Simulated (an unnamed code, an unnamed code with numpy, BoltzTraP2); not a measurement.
# GaAs: deformation potentials from strained cells

Wanted: volume and shear deformation potentials of GaAs, with elastic constants from the same runs.

Program: the unnamed code. Level of theory: DFT PBEsol, scalar-relativistic, plane waves, PAW. Results are calculated unless marked as measured.

Report form: the programs' logs are mostly left out.

### 1. Set-up

The structure is cubic, space group F-43m (No. 216). Conventional cell: a = 5.654 Å, b = 5.654 Å, c = 5.654 Å, α = 90.00°, β = 90.00°, γ = 90.00°. Ga has 4 As at 2.45 Å nearest. Nearest to As lie 4 Ga at 2.45 Å. Farther neighbours are not listed.

Structure file:

```cif
data_structure
_symmetry_space_group_name_H-M 'P 1'
_symmetry_Int_Tables_number 1
_cell_length_a 3.9978
_cell_length_b 3.9978
_cell_length_c 3.9978
_cell_angle_alpha 60.000
_cell_angle_beta 60.000
_cell_angle_gamma 60.000
_cell_volume 45.18
loop_
_atom_site_label
_atom_site_type_symbol
_atom_site_fract_x
_atom_site_fract_y
_atom_site_fract_z
_atom_site_occupancy
Ga1 Ga 0.00000 0.00000 0.00000 1
As2 As 0.75000 0.75000 0.75000 1
```

### 2. The cell as tabulated

The cell keeps its given size, so that the results do not carry the functional's error in volume. Symmetry or small forces leave the ions in place.

Input file input.yaml:

```yaml
crystal:
  lattice:
    - [0.0, 2.82685, 2.82685]
    - [2.82685, 0.0, 2.82685]
    - [2.82685, 2.82685, 0.0]
  atoms:
    - { symbol: Ga, position: [0.0, 0.0, 0.0] }
    - { symbol: As, position: [0.75, 0.75, 0.75] }
kpoints:
  mp_grid: { grid: [12, 12, 12] }
hamiltonian:
  xc: pbesol
scf:
  occupations: { method: gaussian, width: 0.02 }
output:
  forces: true
  stress: true
  eigenvalues: true
  populations: true
  write_density: true
  write_potential: true
  elf: true
  volumetric_format: npy
```

The run is started by

```sh
$ dft run input.yaml --threads 4 --pin off --max-ram 9216MiB --backend cpu --events-out ev --progress --plain --runs-dir out
```

Run time: 1.9 s. Hardware: 4 threads of Intel Xeon Platinum 8488C (Sapphire Rapids), shared host; peak memory 0.48 GiB.

This step gave:

```yaml
free_energy: -8556.8598 eV
pressure: 0.2069 GPa
energy_per_atom: -4278.4299 eV
volume_per_atom: 22.59 Å³
vbm_k: 0, 0, 0
cbm_k: 0, 0, 0
gap_on_the_ground_state_mesh: 0.4422 eV
direct_gap_on_the_ground_state_mesh: 0.4422 eV
```

At this level the gap is 0.44 eV on the k-mesh of the self-consistent run, which can miss the band edges.

### 3. Effective masses

Central differences along 13 directions give the curvature at each extremum. Two step lengths are used, which the caption names.

input.yaml, the sections that differ from step 2:

```yaml
scf:
  occupations: { method: gaussian, width: 0.01 }
  n_extra_bands: 8
output:
  eigenvalues: true
  eigenstates:
    kpoints:
      - [0.0, 0.0, 0.0]
      - [0.0, 0.003599257, 0.003599257]
      - [0.003599257, 0.0, 0.003599257]
      - [0.003599257, 0.003599257, 0.0]
      - [0.002545059, 0.002545059, 0.005090118]
      - [-0.002545059, 0.002545059, 0.0]
      - [0.002545059, 0.005090118, 0.002545059]
      - [-0.002545059, 0.0, 0.002545059]
      [... 204 more points cut here ...]
checkpoint:
  read: start.run
  write: ck
  compress: false
  write_wavefunctions: false
  write_every: 100000
# crystal, kpoints, hamiltonian: as in step 2
```

It took 4.4 s on 4 threads; peak memory 0.47 GiB.

Numbers from this step:

```
gap                             : 0.4422 eV
least direct gap at the extrema : 0.4422 eV
```

Principal masses from central differences at 0.008 and 0.03 1/Å; none where several bands meet, where no mass tensor could be fitted or where the gap at the point is too small for a parabola. Band extrema:

```tsv
band	point	k1	k2	k3	valleys in the zone	degeneracy	E - E_VBM (eV)	direct gap there (eV)	m1 (m_e)	m2 (m_e)	m3 (m_e)	DOS mass of one valley (m_e)	conductivity mass (m_e)	non-parabolicity (1/eV)
conduction	Γ	0	0	0	1	1	0.4422	0.4422	0.0262	0.0262	0.0262	0.0262	0.0262	2.2
conduction	L	0	0	-0.5	4	1	0.9293	2.075	0.0992	0.0992	1.72	0.257	0.145	0.47
conduction	Γ-X 0.86	0	0.4304	0.4304	6	1	1.318	3.929	0.214	0.214	1.13	0.373	0.294	-
valence	Γ	0	0	0	1	3	0	0.4422	-	-	-	-	-	-
```

The refined gap is 0.442 eV, within a few meV of the value on the ground-state mesh. The valence top is threefold here, which spin–orbit coupling would split.

### 4. Strained cell: uniform, +0.5 %

Uniform scaling of the cell gives the volume potentials and the stiffness against it.

The cell differs from the one that the last finished run ended in (a 3.998 → 4.018 Å, b 3.998 → 4.018 Å, c 3.998 → 4.018 Å).

Input file input.yaml:

```yaml
crystal:
  lattice:
    - [0.0, 2.84098425, 2.84098425]
    - [2.84098425, 0.0, 2.84098425]
    - [2.84098425, 2.84098425, 0.0]
  atoms:
    - { symbol: Ga, position: [0.0, 0.0, 0.0] }
    - { symbol: As, position: [0.75, 0.75, 0.75] }
kpoints:
  mp_grid: { grid: [8, 8, 8] }
hamiltonian:
  xc: pbesol
scf:
  occupations: { method: gaussian, width: 0.01 }
  n_extra_bands: 8
output:
  forces: true
  stress: true
  eigenvalues: true
  eigenstates:
    kpoints:
      - [0.0, 0.0, 0.0]
      - [0.0, 0.5, 0.0]
      - [0.5, 0.0, 0.0]
      - [0.0, 0.0, 0.5]
      - [0.5, 0.5, 0.5]
      - [0.0, 0.0, 0.0]
  write_potential: true
  volumetric_format: npy
```

Wall time 1.2 s (4 threads); peak memory 0.39 GiB; 3.8 s of CPU time.

From the run's Fermi level; bands 1 to 14 are filled. Levels at the listed points:

```tsv
k1	k2	k3	band 12 (eV)	band 13 (eV)	band 14 (eV)	band 15 (eV)	band 16 (eV)	band 17 (eV)
0	0	0	-0.1656	-0.1656	-0.1656	0.1652	3.53	3.53
0	0.5	0	-6.756	-1.289	-1.289	0.7214	4.422	4.422
0.5	0	0	-6.756	-1.289	-1.289	0.7214	4.422	4.422
0	0	0.5	-6.756	-1.289	-1.289	0.7214	4.422	4.422
0.5	0.5	0.5	-6.756	-1.289	-1.289	0.7214	4.422	4.422
0	0	0	-0.1656	-0.1656	-0.1656	0.1652	3.53	3.53
```

The pressure is -0.84 GPa.

The run ends at a pressure of -0.84 GPa.

### 5. Strained cell: uniform, -0.5 %

The same strain reversed: the difference of the two runs gives the linear term.

The cell differs from the one that the last finished run ended in (a 4.018 → 3.978 Å, b 4.018 → 3.978 Å, c 4.018 → 3.978 Å).

Changes to input.yaml since step 4:

```diff
@@ -2,5 +2,5 @@
   lattice:
-    - [0.0, 2.84098425, 2.84098425]
-    - [2.84098425, 0.0, 2.84098425]
-    - [2.84098425, 2.84098425, 0.0]
+    - [0.0, 2.81271575, 2.81271575]
+    - [2.81271575, 0.0, 2.81271575]
+    - [2.81271575, 2.81271575, 0.0]
   atoms:
```

Wall time 1.4 s (4 threads); peak memory 0.42 GiB.

From the run's Fermi level; bands 1 to 14 are filled. Levels at the listed points:

```tsv
k1	k2	k3	band 12 (eV)	band 13 (eV)	band 14 (eV)	band 15 (eV)	band 16 (eV)	band 17 (eV)
0	0	0	-0.2768	-0.2768	-0.2768	0.2766	3.426	3.426
0	0.5	0	-7.031	-1.445	-1.445	0.6929	4.321	4.321
0.5	0	0	-7.031	-1.445	-1.445	0.6929	4.321	4.321
0	0	0.5	-7.031	-1.445	-1.445	0.6929	4.321	4.321
0.5	0.5	0.5	-7.031	-1.445	-1.445	0.6929	4.321	4.321
0	0	0	-0.2768	-0.2768	-0.2768	0.2766	3.426	3.426
```

The pressure is 1.28 GPa.

The run ends at a pressure of 1.28 GPa.

### 6. Strained cell: along z, +0.5 %

A stretch along z lowers the symmetry: it can split degenerate edges and shift valleys on the z axis against those on x and y.

The cell differs from the one that the last finished run ended in (a 3.978 → 4.008 Å, b 3.978 → 4.008 Å, c 3.978 → 3.998 Å).

Changes to input.yaml since step 5:

```diff
@@ -2,5 +2,5 @@
   lattice:
-    - [0.0, 2.81271575, 2.81271575]
-    - [2.81271575, 0.0, 2.81271575]
-    - [2.81271575, 2.81271575, 0.0]
+    - [0.0, 2.82685, 2.84098425]
+    - [2.82685, 0.0, 2.84098425]
+    - [2.82685, 2.82685, 0.0]
   atoms:
```

It took 2.3 s on 4 threads; peak memory 0.47 GiB; 8 s of CPU time.

From the run's Fermi level; bands 1 to 14 are filled. Levels at the listed points:

```tsv
k1	k2	k3	band 12 (eV)	band 13 (eV)	band 14 (eV)	band 15 (eV)	band 16 (eV)	band 17 (eV)
0	0	0	-0.2261	-0.1973	-0.1973	0.1972	3.487	3.487
0	0.5	0	-6.851	-1.365	-1.325	0.7069	4.367	4.401
0.5	0	0	-6.851	-1.365	-1.325	0.7069	4.367	4.401
0	0	0.5	-6.851	-1.365	-1.325	0.7069	4.367	4.401
0.5	0.5	0.5	-6.851	-1.365	-1.325	0.7069	4.367	4.401
0	0	0	-0.2261	-0.1973	-0.1973	0.1972	3.487	3.487
```

The run ends at a pressure of -0.17 GPa.

### 7. Strained cell: along z, -0.5 %

The opposite sign, so that central differences cancel the even orders.

The cell differs from the one that the last finished run ended in (a 4.008 → 3.988 Å, b 4.008 → 3.988 Å, γ 59.8 → 60.2°).

Changes to input.yaml since step 6:

```diff
@@ -2,4 +2,4 @@
   lattice:
-    - [0.0, 2.82685, 2.84098425]
-    - [2.82685, 0.0, 2.84098425]
+    - [0.0, 2.82685, 2.81271575]
+    - [2.82685, 0.0, 2.81271575]
     - [2.82685, 2.82685, 0.0]
```

Elapsed: 2.1 s, on 4 threads; peak memory 0.43 GiB; 7.2 s of CPU time.

From the run's Fermi level; bands 1 to 14 are filled. Levels at the listed points:

```tsv
k1	k2	k3	band 12 (eV)	band 13 (eV)	band 14 (eV)	band 15 (eV)	band 16 (eV)	band 17 (eV)
0	0	0	-0.2583	-0.2583	-0.2296	0.2296	3.443	3.457
0	0.5	0	-6.947	-1.422	-1.381	0.6927	4.328	4.364
0.5	0	0	-6.947	-1.422	-1.381	0.6927	4.328	4.364
0	0	0.5	-6.947	-1.422	-1.381	0.6927	4.328	4.364
0.5	0.5	0.5	-6.947	-1.422	-1.381	0.6927	4.328	4.364
0	0	0	-0.2583	-0.2583	-0.2296	0.2296	3.443	3.457
```

The run ends at a pressure of 0.54 GPa.

### 8. Strained cell: shear along [111], +0.5 %

A shear along [111] gives the trigonal potential and C44. The ions follow it, since the sublattices can shift against each other.

The cell differs from the one that the last finished run ended in (a 3.988 → 4.018 Å, b 3.988 → 4.018 Å, c 3.998 → 4.018 Å, α 59.9 → 59.3°, β 59.9 → 59.3°, γ 60.2 → 59.3°).

input.yaml, the sections that differ from step 7:

```yaml
crystal:
  lattice:
    - [0.0282685, 2.84098425, 2.84098425]
    - [2.84098425, 0.0282685, 2.84098425]
    - [2.84098425, 2.84098425, 0.0282685]
  atoms:
    - { symbol: Ga, position: [0.0, 0.0, 0.0] }
    - { symbol: As, position: [0.75, 0.75, 0.75] }
relax:
  adjacent_minimum: "off"
  f_tol: 0.002
  max_steps: 30
# kpoints, hamiltonian, scf, output: as in step 7
```

Wall time 6.5 s (4 threads); peak memory 0.47 GiB.

From the run's Fermi level; bands 1 to 14 are filled. Levels at the listed points:

```tsv
k1	k2	k3	band 12 (eV)	band 13 (eV)	band 14 (eV)	band 15 (eV)	band 16 (eV)	band 17 (eV)
0	0	0	-0.3201	-0.1985	-0.1985	0.1983	3.362	3.516
0	0.5	0	-6.901	-1.438	-1.376	0.6414	4.302	4.361
0.5	0	0	-6.901	-1.438	-1.376	0.6414	4.302	4.361
0	0	0.5	-6.901	-1.438	-1.376	0.6414	4.302	4.361
0.5	0.5	0.5	-6.937	-1.31	-1.31	0.8327	4.427	4.427
0	0	0	-0.3201	-0.1985	-0.1985	0.1983	3.362	3.516
```

The relaxation ends 0.4 meV an atom lower, with a largest force component of 4.3e-5 eV/Å.

### 9. Strained cell: shear along [111], -0.5 %

The cell differs from the one that the last finished run ended in (a 4.018 → 3.978 Å, b 4.018 → 3.978 Å, c 4.018 → 3.978 Å, α 59.3 → 60.7°, β 59.3 → 60.7°, γ 59.3 → 60.7°).

Changes to input.yaml since step 8:

```diff
@@ -2,5 +2,5 @@
   lattice:
-    - [0.0282685, 2.84098425, 2.84098425]
-    - [2.84098425, 0.0282685, 2.84098425]
-    - [2.84098425, 2.84098425, 0.0282685]
+    - [-0.0282685, 2.81271575, 2.81271575]
+    - [2.81271575, -0.0282685, 2.81271575]
+    - [2.81271575, 2.81271575, -0.0282685]
   atoms:
```

Wall time 6.3 s (4 threads); peak memory 0.49 GiB.

From the run's Fermi level; bands 1 to 14 are filled. Levels at the listed points:

```tsv
k1	k2	k3	band 12 (eV)	band 13 (eV)	band 14 (eV)	band 15 (eV)	band 16 (eV)	band 17 (eV)
0	0	0	-0.2936	-0.2936	-0.1827	0.1827	3.391	3.391
0	0.5	0	-6.937	-1.407	-1.345	0.7194	4.333	4.393
0.5	0	0	-6.937	-1.407	-1.345	0.7194	4.333	4.393
0	0	0.5	-6.937	-1.407	-1.345	0.7194	4.333	4.393
0.5	0.5	0.5	-6.898	-1.473	-1.473	0.5299	4.264	4.264
0	0	0	-0.2936	-0.2936	-0.1827	0.1827	3.391	3.391
```

The relaxation ends 0.5 meV an atom lower, with a largest force component of 2.5e-4 eV/Å.

### 10. Deformation potentials

Levels of different cells share no zero. Differences between bands need none; single edges are taken against the potential at the nuclei and a deep semicore band.

This step: DFT PBEsol, scalar-relativistic, plane waves, PAW (unnamed code with numpy post-processing).

Numbers from this step:

```yaml
bulk_modulus: 70.4 GPa
conduction_volume_potential: -8.549 eV, from the deepest semicore band
valence_volume_potential: -1.128 eV, from the deepest semicore band
c11: 110.9 GPa
c12: 50.1 GPa
c44: 55.2 GPa
shear_deformation_potential_b: -1.916 eV (Bir-Pikus, valence band at Γ)
shear_deformation_potential_d: -4.475 eV (Bir-Pikus, valence band at Γ)
u_of_the_l_valleys: 14.28 eV, Herring-Vogt Xi_u of that conduction valley
effective_acoustic_potentials: 8.55, 6.39 eV, electrons and holes, as the scattering model takes them: the volume part, with a shear part where a uniaxial potential or b and d were obtained; below cubic symmetry the r.m.s. over the strain directions that were run, each counted once
volume_deformation_potential_of_the_gap: -7.42 eV, dE_gap/dlnV
pressure_coefficient_of_the_gap: 105.4 meV/GPa
```

Central differences at +-0.005; hydro per unit volume strain; trig: xy = yz = xz; mean over a degenerate set; potential at the nuclei: smooth potential under a Gaussian of 0.2 Å, mean over atoms; neither reference gives absolute potentials. Deformation, by row:

```tsv
strain	band	point	kx (Å⁻¹)	ky (Å⁻¹)	kz (Å⁻¹)	dE/d(strain), from the electrostatic potential at the nuclei (eV)	the same from the deepest semicore band (eV)	lowest branch less the mean (eV)	highest branch less the mean (eV)
hydro	conduction	Γ	0	0	0	-8.887	-8.549	-	-
hydro	conduction	L	-0.556	0.556	-0.556	-4.225	-3.887	-	-
hydro	valence	Γ	0	0	0	-1.467	-1.128	0	0
zz	conduction	Γ	0	0	0	-8.885	-8.546	-	-
zz	conduction	L	-0.556	0.556	-0.556	-4.222	-3.883	-	-
zz	valence	Γ	0	0	0	-1.464	-1.126	-3.832	1.916
trig	conduction	Γ	0	0	0	-0.161	-0.133	-	-
trig	conduction	L	-0.556	0.556	-0.556	-9.52	-9.493	-	-
trig	conduction	L	-0.556	-0.556	-0.556	28.56	28.59	-	-
trig	valence	Γ	0	0	0	0.041	0.069	-15.5	7.75
```

One per cent more volume, by uniform scaling, moves the gap of 0.44 eV by -74 meV.

### 11. Results

```json
{
  "bulk modulus": "70.4 GPa",
  "conduction volume potential": "-8.549 eV, from the deepest semicore band",
  "valence volume potential": "-1.128 eV, from the deepest semicore band",
  "C11": "110.9 GPa",
  "C12": "50.1 GPa",
  "C44": "55.2 GPa",
  "shear deformation potential b": "-1.916 eV (Bir-Pikus, valence band at Γ)",
  "shear deformation potential d": "-4.475 eV (Bir-Pikus, valence band at Γ)",
  "Ξu of the L valleys": "14.28 eV, Herring-Vogt Xi_u of that conduction valley",
  "effective acoustic potentials": "8.55, 6.39 eV, electrons and holes, as the scattering model takes them: the volume part, with a shear part where a uniaxial potential or b and d were obtained; below cubic symmetry the r.m.s. over the strain directions that were run, each counted once",
  "volume deformation potential of the gap": "-7.42 eV, dE_gap/dlnV",
  "pressure coefficient of the gap": "105.4 meV/GPa"
}
```

The gap changes by -7.42 eV per unit of uniform volume strain, and by 105 meV per GPa of hydrostatic pressure. Uniform shrinking of the cell opens the gap. Strain of the matching symmetry splits the higher L valleys, which are nearly empty at low doping. Differences between bands need no reference. Shifts of a single edge depend on the reference, and neither one used here is absolute. Spin–orbit coupling is left out, which can shift and split bands of the heavier elements.

[Launcher and loader lines and one remark on files are left out of these logs.]

[Logs are printed without paths, hosts, clocks, repeated set-up lines and the standing remarks that a program may print on its own settings, such as how far it seeks lower states.]

[Hosts, paths, dates, database ids (printed as entryN), source tags and the programs' standing remarks are cut or masked in the printed files.]
